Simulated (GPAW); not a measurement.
## PbS (Galena): what the settings do to the optical spectrum

Settings are changed, step by step, from a base run on PbS (Galena). The cell comes from an older database entry, whose edges can differ from later determinations, mostly by under a per cent.

Method: DFT, LDA, plane-wave PAW (GPAW data sets), scalar-relativistic, RPA, optical limit, in GPAW 26.7.0.

The database entry behind the starting cell differs from later determinations by our own check (about 0.1 % short), so it need not match the best structure at ambient conditions.

### Step 1. Starting point

It takes space group Fm-3m (No. 225, cubic). The conventional cell has a = 5.931 Å, b = 5.931 Å, c = 5.931 Å, α = 90.00°, β = 90.00°, γ = 90.00°. Nearest to Pb lie 6 S at 2.97 Å. S has 6 Pb at 2.97 Å nearest. Farther neighbours and most contacts between anions are not listed.

### Step 2. Ground state

The self-consistent density comes first; it also tells whether there is a gap, which decides the occupations and the need for a Drude term.

This step: DFT, LDA, plane-wave PAW (GPAW data sets), scalar-relativistic, ground state (GPAW 26.7.0).

gs.py reads:

```python
from ase import Atoms
from ase.dft.bandgap import bandgap
from gpaw import GPAW, PW, FermiDirac

atoms = Atoms(['Pb', 'S'],
              cell=[[0.000000000000, 2.965750000000, 2.965750000000],
                    [2.965750000000, 0.000000000000, 2.965750000000],
                    [2.965750000000, 2.965750000000, 0.000000000000]],
              scaled_positions=[[0.000000000000, 0.000000000000, 0.000000000000],
                                [0.500000000000, 0.500000000000, 0.500000000000]],
              pbc=[True, True, True])
atoms.calc = GPAW(mode=PW(500), xc='LDA', kpts={'size': (7, 7, 7), 'gamma': True},
                  occupations=FermiDirac(0.05), maxiter=150, txt='gs.txt')
print('energy (eV)', atoms.get_potential_energy())
print('Fermi level (eV)', atoms.calc.get_fermi_level())
print('valence electrons', atoms.calc.get_number_of_electrons())
print('gap (eV)', bandgap(atoms.calc, output=None)[0])
print('direct gap (eV)', bandgap(atoms.calc, direct=True, output=None)[0])
atoms.calc.write('gs.gpw')
```

Command:

```
OMP_NUM_THREADS=1 python gs.py
```

Numbers of over 12 decimals in the logs are rounded to 6 here.

The log of the run:

```text
__  _  _
 | _ |_)|_||  |
 |__||  | ||/\| - 26.7.0

Versions:
  Python: 3.12.14
  ASE:    3.29.0
  Numpy:  2.5.5
  Scipy:  1.18.1
  Libxc:  7.0.0

Input parameters:
  mode=PW(ecut=500.0),
  kpts=MonkhorstPack(size=(7, 7, 7), gamma=True),
  maxiter=150,
  occupations=Occupations(name='fermi-dirac', width=0.05, fixmagmom=False),
  xc=XC(name='LDA')

Diagonalizing LCAO Hamiltonian
Converting LCAO to pw mode

[...]
|          2 |       -10.803 |     2.000 |
|          3 |       -10.801 |     2.000 |
[...]
|         11 |        10.959 |     0.000 |
|         12 |        10.959 |     0.000 |

Gap: 0.867 eV
Transition (v -> c):
  (s=0, k=19, n=9, [0.43, 0.43, 0.43]) -> (s=0, k=19, n=10, [0.43, 0.43, 0.43])
No difference between direct/indirect transitions

--- standard output ---
energy (eV) -10.230552
Fermi level (eV) 6.061200
valence electrons 20.0
gap (eV) 0.867465
direct gap (eV) 0.867465
[key lines of the parts left out:]
Converged in 8 steps
Free energy:     -10.230556
dipole moment: (-25.169527, -25.169527, -25.169527)  # |e|*Ang
```

Wall time 8.2 s (1 thread of Arm Neoverse V1, shared host); peak memory 0.14 GiB.

Numbers from this step:

| Item | Value |
| --- | --- |
| energy | -10.23 eV |
| Fermi energy | 6.061 eV |
| gap on the k-mesh | 0.8675 eV |
| direct gap on the mesh | 0.8675 eV |
| electrons | 20 |

There is a gap, 0.87 eV on this mesh (points off the mesh can give less), so no carriers' term is needed.

### Step 3. Bands for the response

The response needs many more empty bands than the density does.

This step: DFT, LDA, plane-wave PAW (GPAW data sets), scalar-relativistic, bands at fixed density (GPAW 26.7.0).

nscf.py reads:

```python
from ase.dft.bandgap import bandgap
from gpaw import GPAW, FermiDirac

calc = GPAW('gs.gpw').fixed_density(kpts={'size': (16, 16, 16), 'gamma': True}, nbands=43, convergence={'bands': 37},
                                    occupations=FermiDirac(0.001), txt='nscf.txt')
print('gap (eV)', bandgap(calc, output=None)[0])
print('direct gap (eV)', bandgap(calc, direct=True, output=None)[0])
print('top band over the Fermi level (eV)', min(calc.get_eigenvalues(kpt=k)[36] for k in range(len(calc.get_ibz_k_points()))) - calc.get_fermi_level())
calc.write('full.gpw', mode='all')
```

Command:

```
OMP_NUM_THREADS=1 python nscf.py
```

The log of the run:

```text
Diagonalizing LCAO Hamiltonian
Converting LCAO to pw mode
convergence criteria:
- Maximum integral of absolute [eigenst]ate change: 4e-08 eV^2 / valence electron
maximum number of iterations: 150

SCF iterations
|iter     |      energy | eigst |  dens |
|iter:   1||             | +3.63 |       |
|iter:   2||             | +2.22 |       |
|iter:   3||             | +1.32 |       |
[...]
|iter:  16||             | -6.80 |       |
|iter:  17||             | -7.30 |       |
|iter:  18||             | -7.82c|       |
SCF steps: 18
  __  _  _
 | _ |_)|_||  |
 |__||  | ||/\| - 26.7.0

Versions:
  Python: 3.12.14
  ASE:    3.29.0
  Numpy:  2.5.5
  Scipy:  1.18.1
  Libxc:  7.0.0

Input parameters:
  mode=PW(ecut=500.0),
  convergence={'bands': 37},
  gpts=array([24, 24, 24]),
  kpts=MonkhorstPack(size=(16, 16, 16), gamma=True),
  maxiter=150,
  nbands=43,
  occupations=Occupations(name='fermi-dirac', width=0.001, fixmagmom=False),
  parallel={},
  xc=XC(name='LDA')

--- standard output ---
gap (eV) 0.187017
direct gap (eV) 0.187017
top band over the Fermi level (eV) 29.012188
```

Elapsed: 4.9 min, on 1 thread; peak memory 0.32 GiB.

Numbers from this step:

* gap on the k-mesh: 0.1870 eV
* direct gap on the mesh: 0.1870 eV

### Step 4. Dielectric function, RPA

Local fields let the induced charge screen the field inside the cell, which as a rule lowers ε, most along directions where the density is uneven.

This step: DFT, LDA, plane-wave PAW (GPAW data sets), scalar-relativistic, RPA, optical limit (GPAW 26.7.0).

df.py reads:

```python
from gpaw.response.df import DielectricFunction

df = DielectricFunction('full.gpw', frequencies={'type': 'nonlinear', 'domega0': 0.03, 'omega2': 8},
                        ecut=80,
                        eta=0.1,
                        nbands=37,
                        txt='df.txt')
for direction in ['x']:
    df.get_dielectric_function(xc='RPA', direction=direction, filename=f'df_{direction}.csv')
```

Command:

```
OMP_NUM_THREADS=1 python df.py
```

The log of the run:

```text
Using integrator: PointIntegrator
NonLinearFrequencyDescriptor(from 0.000 to 49.845 eV, 465 points)
Nonperiodic BCs:  [False False False]
Using integrator: PointIntegrator
NonLinearFrequencyDescriptor(from 0.000 to 49.845 eV, 465 points)
Nonperiodic BCs:  [False False False]

Calculating chi0 body with:
    Ground state adapter containing:
    Number of spins: 1
    Number of kpoints: 4096
    Number of irreducible kpoints: 145
    Number of completely occupied states: 10
    Number of partially occupied states: 10

    Linear response parametrization:
    q_c: [0.0, 0.0, 0.0]
[...]
Calculating chi0 optical extensions with:
    Ground state adapter containing:
    Number of spins: 1
    Number of kpoints: 4096
    Number of irreducible kpoints: 145
    Number of completely occupied states: 10
    Number of partially occupied states: 10

    Linear response parametrization:
    Number of frequency points: 465
    Planewave cutoff: 80.0
    Number of bands: 37
    Number of planewaves: 65
    Broadening (eta): 0.1
Integrating chi0 head and wings.

Symmetries of q_c:
    Direct symmetries (Uq -> q): 48
    Indirect symmetries (TUq -> q): 0
In total 48 allowed symmetries.

145 groups of equivalent kpoints. 96.4599609375% reduction.

Integral kind: spectral function wings
```

Wall time 33 s (1 thread); peak memory 0.32 GiB.

Read-outs, printed or worked out from the files:

* electronic dielectric constant ε∞, mean over x, y and z (by symmetry where fewer were run): 23.59
* centre of weight of the strongest loss peak in the window: 15.38 eV

Sum at mesh points, not converged in k; values under the direct gap are tails of Lorentzian lines. The Im ε, E ∥ x by photon energy; read off at these points:

| photon energy (eV) | Im ε, E ∥ x |
| --- | --- |
| 0.0 | 0 |
| 0.2 | 5.51 |
| 1.0 | 3.44 |
| 2.0 | 16.6 |
| 3.0 | 31.3 |
| 4.0 | 11.5 |
| 5.0 | 4.44 |
| 6.0 | 2.88 |
| 7.0 | 2.82 |
| 8.0 | 1.93 |
| 9.0 | 2.07 |
| 10.0 | 1.74 |
| 11.0 | 1.33 |
| 12.0 | 1.23 |
| 13.0 | 1.51 |
| 14.0 | 0.640 |
| 15.0 | 0.418 |
| 16.0 | 0.351 |
| 17.0 | 0.291 |
| 18.0 | 0.467 |
| 19.0 | 0.723 |
| 20.0 | 0.557 |
| 21.0 | 0.658 |
| 22.0 | 0.309 |
| 23.0 | 0.230 |
| 24.0 | 0.233 |

### Step 5. Broadening, 0.02 eV

Only the lines' width or shape changes, not the transitions.

df.py, as its differences from that of step 4:

```diff
@@ -4,3 +4,3 @@
                         ecut=80,
-                        eta=0.1,
+                        eta=0.02,
                         nbands=37,
```

Command:

```
OMP_NUM_THREADS=1 python df.py
```

The log of the run:

```text
Using integrator: PointIntegrator
NonLinearFrequencyDescriptor(from 0.000 to 49.845 eV, 465 points)
Nonperiodic BCs:  [False False False]
Using integrator: PointIntegrator
NonLinearFrequencyDescriptor(from 0.000 to 49.845 eV, 465 points)
Nonperiodic BCs:  [False False False]

Calculating chi0 body with:
    Ground state adapter containing:
    Number of spins: 1
    Number of kpoints: 4096
    Number of irreducible kpoints: 145
    Number of completely occupied states: 10
    Number of partially occupied states: 10

    Linear response parametrization:
    q_c: [0.0, 0.0, 0.0]
[...]
Calculating chi0 optical extensions with:
    Ground state adapter containing:
    Number of spins: 1
    Number of kpoints: 4096
    Number of irreducible kpoints: 145
    Number of completely occupied states: 10
    Number of partially occupied states: 10

    Linear response parametrization:
    Number of frequency points: 465
    Planewave cutoff: 80.0
    Number of bands: 37
    Number of planewaves: 65
    Broadening (eta): 0.02
Integrating chi0 head and wings.

Symmetries of q_c:
    Direct symmetries (Uq -> q): 48
    Indirect symmetries (TUq -> q): 0
In total 48 allowed symmetries.

145 groups of equivalent kpoints. 96.4599609375% reduction.

Integral kind: spectral function wings
```

Run time: 32 s. Hardware: 1 thread; peak memory 0.32 GiB.

Read-outs, printed or worked out from the files:

| Quantity | Value |
| --- | --- |
| electronic dielectric constant ε∞, mean over x, y and z (by symmetry where fewer were run) | 25.04 |
| centre of weight of the strongest loss peak in the window | 15.39 eV |

The Im ε has structure finer than the step of the table below, so its rows give means over 1 eV, whole bins alone (the curve runs from 0 to 25.0 eV). Peaks (eV: height): base run 0.2: 5.63, 2.9: 34.3; broadening, 0.02 eV 0.2: 21.2, 0.7: 16.8, 2.0: 27.2, 2.2: 28.9, 2.6: 42.4, 2.9: 47.8, 3.3: 36.3.

The runs together. Table of Im ε by photon energy; means over each step:

| photon energy (eV) | base run | broadening, 0.02 eV |
| --- | --- | --- |
| 1 | 4.91 | 4.91 |
| 2 | 15.0 | 14.8 |
| 3 | 26.6 | 29.3 |
| 4 | 10.7 | 10.5 |
| 5 | 4.83 | 4.47 |
| 6 | 2.89 | 2.71 |
| 7 | 2.61 | 2.65 |
| 8 | 2.07 | 1.97 |
| 9 | 2.14 | 2.15 |
| 10 | 1.62 | 1.59 |
| 11 | 1.34 | 1.33 |
| 12 | 1.22 | 1.21 |
| 13 | 1.17 | 1.20 |
| 14 | 0.617 | 0.586 |
| 15 | 0.432 | 0.413 |
| 16 | 0.343 | 0.327 |
| 17 | 0.301 | 0.277 |
| 18 | 0.467 | 0.458 |
| 19 | 0.690 | 0.712 |
| 20 | 0.576 | 0.571 |
| 21 | 0.598 | 0.621 |
| 22 | 0.331 | 0.316 |
| 23 | 0.238 | 0.227 |
| 24 | 0.237 | 0.233 |

ε∞ goes from 23.6 to 25.0 and the centre of weight of the strongest loss peak stays at 15.4 eV, at about the same cost with the bands' step included (this step alone took 32 s, against 33 s).

### Step 6. Summary of results

| Quantity | Value |
| --- | --- |
| electronic dielectric constant ε∞, mean over x, y and z (by symmetry where fewer were run) (RPA) | 23.6 |
| centre of weight of the strongest loss peak in the window, first axis | 15.4 eV |

**Reading.** ε∞ moves in “broadening, 0.02 eV” (+6 %). On the mesh the gap is 0.19 eV and the least direct gap 0.19 eV. Excitons and phonon-assisted transitions are missing; LDA gaps are as a rule too small, which pulls the onset down and ε∞ up, while the missing spin-orbit coupling works the other way with such heavy atoms. Spin-orbit coupling is left out although heavy atoms are present. The gap is small and seen on the mesh alone; bands may touch between the points, and no carriers' term was added. In the base run the sum runs over mesh points 0.11 Å⁻¹ apart with no interpolation, so peaks are partly noise of the mesh; over so small a direct gap single mesh points weigh heavily, so ε∞, n and their changes from run to run can be far off.

[Machine, clock and banner lines and Python warnings are left out of the logs.]

[Logs are printed without paths, hosts, clocks, repeated set-up lines and the standing remarks that a program may print on its own settings, such as how far it seeks lower states.]

[Hosts, paths, dates, database ids (printed as entryN), source tags and the programs' standing remarks are cut or masked in the printed files.]
